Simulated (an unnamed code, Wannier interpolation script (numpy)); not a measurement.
## MnAu: Hall response at cheaper and tighter settings

Cheaper and tighter settings are run for MnAu. Which results move, and what do they cost?

Main program and level: unnamed code; PBE, plane waves, spinors with spin–orbit coupling; Wannier interpolation.

**1. The starting structure**

It takes space group Pm-3m (No. 221, cubic). The conventional cell has a = 3.208 Å, b = 3.208 Å, c = 3.208 Å, α = 90.00°, β = 90.00°, γ = 90.00°. Mn has 8 Au at 2.78 Å nearest. Nearest to Au lie 8 Mn at 2.78 Å. Farther neighbours are not listed.

The cell is taken from the Materials Project. The cell comes from a database of computed structures and need not be a phase that has been made.

**2. The state with spin–orbit coupling, the unnamed code**

Without spin–orbit coupling the anomalous Hall conductivity of a collinear magnet vanishes, so the run uses two-component states. It also sets the energy scale for the windows of the Wannier step. With the coupling on, the direction of the moments lowers the symmetry and decides which components may be finite. A path through the zone is solved too, as a test for the model.

Starting order: parallel moments, majority spin along (0.00, 0.00, 1.00).

input.yaml reads:

```yaml
crystal:
  lattice:
    - [3.20775807, 0.0, 0.0]
    - [0.0, 3.20775807, 0.0]
    - [0.0, 0.0, 3.20775807]
  atoms:
    - { symbol: Mn, position: [0.5, 0.5, 0.5], spin: 3.5, spin_axis: [0.0, 0.0, 1.0] }
    - { symbol: Au, position: [0.0, 0.0, 0.0] }
kpoints:
  mp_grid: { grid: [5, 5, 5] }
  band_path:
    path:
      - [0.0, 0.0, 0.0]
      - [0.0, 0.5, 0.0]
      - [0.5, 0.5, 0.0]
      - [0.0, 0.0, 0.0]
      - [0.5, 0.5, 0.5]
      - [0.0, 0.5, 0.0]
    npoints: 15
scf:
  occupations: { method: fermi_dirac, width: 0.05 }
  n_extra_bands: 20
  max_iter: 120
hamiltonian:
  xc: pbe
  pseudopotentials: { kind: nc_fr }
magnetization:
  noncollinear: true
  spin_orbit: true
basis:
  ecutwfc: 910.0
output:
  write_bands: true
  eigenvalues: true
checkpoint:
  write: ck
```

Command:

```bash
dft run input.yaml --threads 2 --pin off --max-ram 5120MiB --backend cpu --events-out ev --progress --plain --runs-dir out
```

Numbers of over 12 decimals in the logs are rounded to 6 here.

Log:

```text
Warning: basis.ecutwfc = 910 eV is below the records' recommended 1306.14654 eV, and the density's cutoff is lower with it unless basis.ecutrho_ratio is high enough to keep the records' density cutoff: compare with a run at a higher cutoff
scf.n_extra_bands = 20 over 34 filled bands (N_el = 34.0): the run solves 54 bands
Engine: dft, aarch64-unknown-linux-gnu
Pseudopotentials: kind: nc_fr
[...]
k-point 0: bands = [... 30 lower, 15.8383, 15.9678, 16.0677, 18.4388, 18.4438, 19.3266, 19.3806, 19.4309, ... 16 higher]
  k-point 1: bands = [... 30 lower, 15.3933, 15.5962, 15.7815, 18.1719, 18.3351, 18.7284, 18.8978, 19.2662, ... 16 higher]
  k-point 2: bands = [... 30 lower, 14.9083, 15.3530, 15.4151, 16.2987, 16.8586, 17.6666, 18.1338, 18.2626, ... 16 higher]
  k-point 17: bands = [... 30 lower, 15.4524, 15.4615, 16.7300, 16.9115, 19.1785, 19.6159, 19.6224, 21.0660, ... 16 higher]
[key lines of the parts left out:]
SCF converged after 12 iterations
Magnetization: |M| = 3.8286 μB,  M = (-0.0000, +0.0000, +3.8286) μB
Free energy (F): -6982.149959 eV
Fermi energy:    17.431228 eV
```

Wall time 48 s (2 threads of Arm Neoverse V1, shared host); peak memory 0.61 GiB; 95 s of CPU time.

Numbers from this step:

| Item | Value |
| --- | --- |
| Fermi energy | 17.43 eV |
| magnetization | 3.829 μB |

The run ends ferromagnetic, in the typed pattern.

The cutoff lies under the one recommended for these potentials, to save time; total energies need not be converged at it.

**3. Overlaps and projections**

The dense sums are done on a tight-binding model made from this coarse mesh. The frozen window covers the Fermi energy, where the model has to be best; the outer window reaches high to give the trial orbitals states to project on.

Trial orbitals: Mn 4s, Mn 4p, Mn 3d, Au 6s, Au 6p and Au 5d (36 spinor functions). The windows are counted from the Fermi energy of the run before: outer to 38.4 eV above it, frozen to 2.0 eV.

input.yaml, the sections that differ from step 2:

```yaml
kpoints:
  mp_grid: { grid: [5, 5, 5] }
checkpoint:
  read: ck
  post_process_only: true
output:
  wannier:
    kmesh: [4, 4, 4]
    projections:
      - { species: Mn, l: s, shell: 4 }
      - { species: Mn, l: p, shell: 4 }
      - { species: Mn, l: d, shell: 3 }
      - { species: Au, l: s, shell: 6 }
      - { species: Au, l: p, shell: 6 }
      - { species: Au, l: d, shell: 5 }
    seedname: w
    disentanglement:
      window: [8.16, 55.81]
      frozen_window: [8.16, 19.43]
      conv_tol: 1.0e-07
      mix: 0.5
    minimise: true
    conv_tol: 1.0e-05
    max_iter: 1500
    write_tb: true
    ahc: { kmesh: [16, 16, 16], sigma_tolerance_s_per_cm: 25.0 }
# crystal, scf, hamiltonian, magnetization, basis: as in step 2
```

Log:

```text
[...]
Mn: the file doesn't list 4p, so it is added from the neutral free atom
Au: the file doesn't list 6p, so it is added from the neutral free atom
[...]
Crystal: 2 atoms, lattice volume = 33.007 Å³
Basis set: ecut = 910 eV, 2103 PW (Γ)
Bands: 54, of which v1, the nominal top of the filled ones, is band 34 counted from 1 (33 counted from 0)
Symmetry: 8 space group operations + 8 with time reversal
[...]
k-point 2: bands = [... 30 lower, 14.9083, 15.3530, 15.4151, 16.2987, 16.8586, 17.6666, 18.1338, 18.2626, ... 16 higher]
  k-point 17: bands = [... 30 lower, 15.4524, 15.4615, 16.7300, 16.9115, 19.1785, 19.6159, 19.6224, 21.0660, ... 16 higher]
Wannier search: line search 1 of at most 1500: gauge-dependent spread (as the search counts it) 16.0924880 Å², largest recent change 5.7e0 Å² and fall left 5.8e-2 Å² against conv_tol 1.0e-5 Å², 0 stops escaped
[key lines of the parts left out:]
Magnetization: |M| = 3.8286 μB,  M = (+0.0000, +0.0000, +3.8286) μB
Free energy (F): -6982.149959 eV
Fermi energy:    17.431228 eV
```

It took 3.8 min on 2 threads; peak memory 0.91 GiB.

Numbers from this step:

```yaml
gauge_invariant_spread: 25.24 Å²
total_spread: 31.02 Å²
line_searches_of_the_spread: 37
subspace_iterations: 75
mean_miss_of_frozen_states_between_mesh_points: 0.004388 eV
```

The run warns that some states missed the solver's threshold; the test on the path below shows whether that reached the model.

**4. Sums over the zone**

The Berry curvature peaks sharply where spin–orbit coupling splits states near the Fermi energy, so the sum is repeated on finer meshes, and a temperature smooths the occupation step.

A script picks the subspace from the projections, lowers the spread by a short descent, and takes spin and orbital operators from the orthonormalised projections. Pairs of states closer than 0.02 eV are damped in the spin and orbital sums (the key broadening serves the optics alone). Meshes are rounded to multiples of the Wannier mesh, and the results are averaged over the point group, which imposes its zeros and equalities. The tops of the windows are set anew from the energies on the Wannier mesh. Vectors are given as (σ_yz, σ_zx, σ_xy). The axis is that of the majority spin, which the programs print as a positive magnetization (up less down electrons); the magnetic moment of electrons points against their spin, so papers that count along it give the other sign.

berry.in reads:

```
seed = w
model = projections
fermi_energy = 17.43123
temperature = 300
threads = 2
electrons = 18
moments = -0.000 -0.000 3.534  0.000 0.000 0.048
meshes = 16 16 16  36 36 36  56 56 56
reduce_mesh = true
outer_window = 8.16 55.77
frozen_window = 8.16 19.43
subspace_iterations = 15
spread_steps = 150
start = atomic
broadening = 0.2
plane = -0.5 -0.0 -0.5  1 0 0  0 0 1
plane_points = 61
node_window = 0.2
node_mesh = 14
tight_binding_limit = true
bands_file = bands.tsv
path = 0 0 0  0 0.5 0  0.5 0.5 0  0 0 0  0.5 0.5 0.5  0 0.5 0
check_window = 1.5
```

Command:

```bash
python berry.py berry.in
```

Log:

```text
Wannier interpolation of Berry-phase quantities

 bands 89, functions 36, k-points 64 (4 4 4), neighbours 6
 states in the outer window: 64 to 72; frozen: 18 to 23
 subspace: Omega_I = 25.2238 A^2 after 15 iterations; least singular value of the projections 8.34e-02; spread descent 42 steps; share on the trial orbitals 0.9866
 total spread 41.1388 A^2
   n      centre (A)                     spread (A^2)
   1    1.6039    1.6039    1.6039     1.4760
   2    1.6039    1.6039    1.6039     1.4582
   3    1.6039    1.6039    1.6039     1.7084
   4    1.6039    1.6039    1.6039     1.8276
   5    1.6039    1.6039    1.6039     1.7087
   6    1.6039    1.6039    1.6039     1.8277
[...]
sums are averaged over 16 operations of the point group (8 with time reversal)
 Fermi level of the model for 18 electrons at 300 K: 17.5380 eV (+107 meV from the typed one)

 bands on the path within 1.5 eV of the Fermi level: miss against the run's own, r.m.s. 20.2 meV, largest 161 meV (640 levels)
 model ready after 11 s

 anomalous Hall conductivity at the Fermi level (S/cm)
   mesh            T = 0: yz          zx          xy    |  T: yz          zx          xy       seconds   points summed
   16   16   16          0.0         0.0      -193.1  |         0.0         0.0      -171.7       6.5      4096
   36   36   36          0.0         0.0      -336.5  |         0.0         0.0      -249.9       7.7      4800
   56   56   56          0.0         0.0      -191.6  |         0.0         0.0      -218.8      28.5     18432
 mesh 16 16 16: spin Hall z:xy x:yz y:zx     123.2      27.5     -78.5; orbital     888.0     966.6     891.0; Nernst   0.000   0.000  -1.151
 mesh 36 36 36: spin Hall z:xy x:yz y:zx     131.8     222.4     -74.6; orbital     932.0    1039.5     920.7; Nernst   0.000   0.000  -1.106
 mesh 56 56 56: spin Hall z:xy x:yz y:zx     139.8     155.9     -94.4; orbital     932.9    1016.2     921.7; Nernst   0.000   0.000  -1.110
 without the off-diagonal position elements, mesh 36 36 36, at T:         0.0         0.0      -234.5
 largest part removed by the averaging on the shifted mesh 16 16 16 (noise of model and mesh): ahc 14, shc 45, ohc 64

 at the Fermi level, T = 300 K: states below 18.000, density of states 1.097 /eV a cell
 anomalous Nernst conductivity yz zx xy (A/(m K)):     0.000     0.000    -1.110
 plasma energies xx yy zz (eV):    6.701    6.701    6.709
 spin moment of the model (muB):    0.000    0.000    4.092
 orbital moment about the atoms (muB):   0.0000   0.0000   0.0322
 spin Hall conductivity ((hbar/e) S/cm); rows current, columns field
   x         0.0        0.0        0.0
             0.0        0.0      155.9
             0.0       94.4        0.0
   y         0.0        0.0     -155.9
             0.0        0.0        0.0
           -94.4        0.0        0.0
   z         0.0      139.8        0.0
          -139.8        0.0        0.0
             0.0        0.0        0.0
 orbital (atom-centred) Hall conductivity ((hbar/e) S/cm); rows current, columns field
   x         0.0        0.0        0.0
             0.0        0.0     1016.2
             0.0     -921.7        0.0
   y         0.0        0.0    -1016.2
             0.0        0.0        0.0
           921.7        0.0        0.0
   z         0.0      932.9        0.0
          -932.9        0.0        0.0
             0.0        0.0        0.0
[...]
curvature map on 61 x 61 points: largest |Omega| x y z (A^2)       15.3        0.0       27.7

 touching points of neighbouring bands within 0.2 eV: 31 found (8 s; the search isn't exhaustive)
    k (fractional)              lower band  E-EF (eV)  Chern number
  -0.3635   0.3635   0.2768       18      -0.071 line or unresolved
   0.3635  -0.3635   0.2768       18      -0.071 line or unresolved
  -0.3306   0.3306  -0.3309       17      -0.163 line or unresolved
   0.3306  -0.3306  -0.3309       17      -0.163 line or unresolved
  -0.3306  -0.3306   0.3309       17      -0.163 line or unresolved
   0.2331   0.2873   0.5000       18       0.155 line or unresolved
   0.2873   0.2331  -0.5000       18       0.155 line or unresolved
   0.3300   0.3300  -0.3471       18      -0.055 line or unresolved
  -0.4104   0.4319   0.0000       19      -0.126 line or unresolved
   0.4319  -0.4104   0.0000       19      -0.126 line or unresolved
  -0.3300   0.3300   0.3471       18      -0.055 line or unresolved
   0.3300  -0.3300   0.3471       18      -0.055 line or unresolved
   0.3635   0.3635  -0.2768       18      -0.071 line or unresolved
   0.3774   0.4254   0.0000       19       0.070 line or unresolved
   0.4254   0.3774   0.0000       19       0.070 line or unresolved
   0.3635  -0.3635  -0.2768       18      -0.071 line or unresolved
  -0.3635   0.3635  -0.2768       18      -0.071 line or unresolved
   0.3300  -0.3300  -0.3471       18      -0.055 line or unresolved
  -0.3300   0.3300  -0.3471       18      -0.055 line or unresolved
  -0.3300  -0.3300   0.3471       18      -0.055 line or unresolved
  -0.3677   0.4226   0.0000       19       0.127 line or unresolved
   0.4226  -0.3677   0.0000       19       0.127 line or unresolved
  -0.1198   0.3782  -0.5000       18      -0.144 line or unresolved
   0.3782  -0.1198   0.5000       18      -0.144 line or unresolved
   0.1513   0.3558  -0.5000       18      -0.007 line or unresolved
   0.3558   0.1513  -0.5000       18      -0.007 line or unresolved
   0.1728  -0.3390  -0.5000       18       0.058 line or unresolved
  -0.3390   0.1728   0.5000       18       0.058 line or unresolved
  -0.2136  -0.3048   0.5000       18       0.135 line or unresolved
  -0.3047  -0.2136   0.5000       18       0.135 line or unresolved
  -0.3635  -0.3635   0.2768       18      -0.071 line or unresolved

 done after 72 s
```

Wall time 73 s (2 threads); peak memory 0.33 GiB.

The model's spin moment lies too far from the self-consistent one (limit: 5 % plus 0.06 μB), so its sums are not taken as properties.

This step gave:

```
least singular value of the projections            : 0.08341
miss along the path near the Fermi energy, r.m.s.  : 0.02017 eV
miss along the path near the Fermi energy, largest : 0.1608 eV
```

**5. Self-consistent run, the unnamed code**

The chain is run anew with the cutoff, the self-consistent mesh and the top of the frozen window raised together, so their effects aren't told apart.

Starting order: parallel moments, majority spin along (0.00, 0.00, 1.00).

input.yaml, the sections that differ from step 3:

```yaml
kpoints:
  mp_grid: { grid: [7, 7, 7] }
  band_path:
    path:
      - [0.0, 0.0, 0.0]
      - [0.0, 0.5, 0.0]
      - [0.5, 0.5, 0.0]
      - [0.0, 0.0, 0.0]
      - [0.5, 0.5, 0.5]
      - [0.0, 0.5, 0.0]
    npoints: 15
basis:
  ecutwfc: 1040.0
output:
  write_bands: true
  eigenvalues: true
checkpoint:
  write: ck
# crystal, scf, hamiltonian, magnetization: as in step 3
```

Command:

```bash
dft run input.yaml --threads 2 --pin off --max-ram 5120MiB --backend cpu --events-out ev --progress --plain --runs-dir out
```

Log:

```text
[...]
Crystal: 2 atoms, lattice volume = 33.007 Å³
Basis set: ecut = 1040 eV, 2517 PW (Γ)
Bands: 54, of which v1, the nominal top of the filled ones, is band 34 counted from 1 (33 counted from 0)
Symmetry: 8 space group operations + 8 with time reversal
[...]
k-points: 40 of 343 (time reversal used)
[...]
k-point 0: bands = [... 30 lower, 15.7248, 15.8658, 15.9656, 18.5048, 18.5066, 19.4390, 19.4930, 19.5423, ... 16 higher]
  k-point 1: bands = [... 30 lower, 15.4505, 15.6790, 15.7527, 18.3539, 18.4912, 19.0623, 19.2094, 19.4166, ... 16 higher]
  k-point 2: bands = [... 30 lower, 15.1144, 15.2066, 15.4600, 17.8443, 17.9954, 18.3759, 18.6549, 18.8286, ... 16 higher]
  k-point 39: bands = [... 30 lower, 15.3461, 15.6700, 16.5600, 16.7628, 19.7559, 19.7567, 19.7978, 21.0631, ... 16 higher]
[key lines of the parts left out:]
SCF converged after 12 iterations
Magnetization: |M| = 4.3100 μB,  M = (-0.0000, -0.0000, +4.3100) μB
Free energy (F): -6982.771656 eV
Fermi energy:    17.538237 eV
```

The job ended after 87 s (2 threads; peak memory 0.71 GiB).

This step gave:

```yaml
fermi_energy: 17.54 eV
magnetization: 4.310 μB
```

The run ends ferromagnetic, in the typed pattern.

Against the run before, the free energy moves by -311 meV an atom.

**6. Wannier functions**

The Wannier step is made anew for this run.

Trial orbitals: Mn 4s, Mn 4p, Mn 3d, Au 6s, Au 6p and Au 5d (36 spinor functions). The windows are counted from the Fermi energy of the run before: outer to 38.4 eV above it, frozen to 3.0 eV.

input.yaml, the sections that differ from step 5:

```yaml
kpoints:
  mp_grid: { grid: [7, 7, 7] }
checkpoint:
  read: ck
  post_process_only: true
output:
  wannier:
    kmesh: [4, 4, 4]
    projections:
      - { species: Mn, l: s, shell: 4 }
      - { species: Mn, l: p, shell: 4 }
      - { species: Mn, l: d, shell: 3 }
      - { species: Au, l: s, shell: 6 }
      - { species: Au, l: p, shell: 6 }
      - { species: Au, l: d, shell: 5 }
    seedname: w
    disentanglement:
      window: [8.08, 55.92]
      frozen_window: [8.08, 20.54]
      conv_tol: 1.0e-07
      mix: 0.5
    minimise: true
    conv_tol: 1.0e-05
    max_iter: 1500
    write_tb: true
    ahc: { kmesh: [16, 16, 16], sigma_tolerance_s_per_cm: 10.0 }
# crystal, scf, hamiltonian, magnetization, basis: as in step 5
```

Log:

```text
[...]
Mn: the file doesn't list 4p, so it is added from the neutral free atom
Au: the file doesn't list 6p, so it is added from the neutral free atom
[...]
Crystal: 2 atoms, lattice volume = 33.007 Å³
Basis set: ecut = 1040 eV, 2517 PW (Γ)
Bands: 54, of which v1, the nominal top of the filled ones, is band 34 counted from 1 (33 counted from 0)
Symmetry: 8 space group operations + 8 with time reversal
[...]
k-point 0: bands = [... 30 lower, 15.7248, 15.8658, 15.9656, 18.5048, 18.5066, 19.4390, 19.4930, 19.5423, ... 16 higher]
  k-point 1: bands = [... 30 lower, 15.4505, 15.6790, 15.7527, 18.3539, 18.4912, 19.0623, 19.2094, 19.4166, ... 16 higher]
  k-point 2: bands = [... 30 lower, 15.1144, 15.2066, 15.4600, 17.8443, 17.9954, 18.3759, 18.6549, 18.8286, ... 16 higher]
  k-point 39: bands = [... 30 lower, 15.3461, 15.6700, 16.5600, 16.7628, 19.7559, 19.7567, 19.7978, 21.0631, ... 16 higher]
[...]
[key lines of the parts left out:]
Magnetization: |M| = 4.3100 μB,  M = (-0.0000, +0.0000, +4.3100) μB
Free energy (F): -6982.771656 eV
Fermi energy:    17.538237 eV
```

Elapsed: 5.2 min, on 2 threads; peak memory 1 GiB; 10 min of CPU time.

This step gave:

- gauge-invariant spread: 25.37 Å²
- total spread: 31.21 Å²
- line searches of the spread: 38
- subspace iterations: 70
- mean miss of frozen states between mesh points: 0.007509 eV

The run warns that some states missed the solver's threshold; the test on the path below shows whether that reached the model.

(Continued in part 2 of 2.)

[Logs and program files are shortened in this print: banners, set-up blocks, solver, clock and traceback lines can be left out without a mark of their own.]

[Logs are printed without paths, hosts, clocks, repeated set-up lines and the standing remarks that a program may print on its own settings, such as how far it seeks lower states.]

[Hosts, paths, dates, database ids (printed as entryN), source tags and the programs' standing remarks are cut or masked in the printed files.]

[Where a cell is said to come from a database of computed structures, the database is the Materials Project.]

[Lattice constants of own cells that a recipe calls measured were typed without a cited source.]
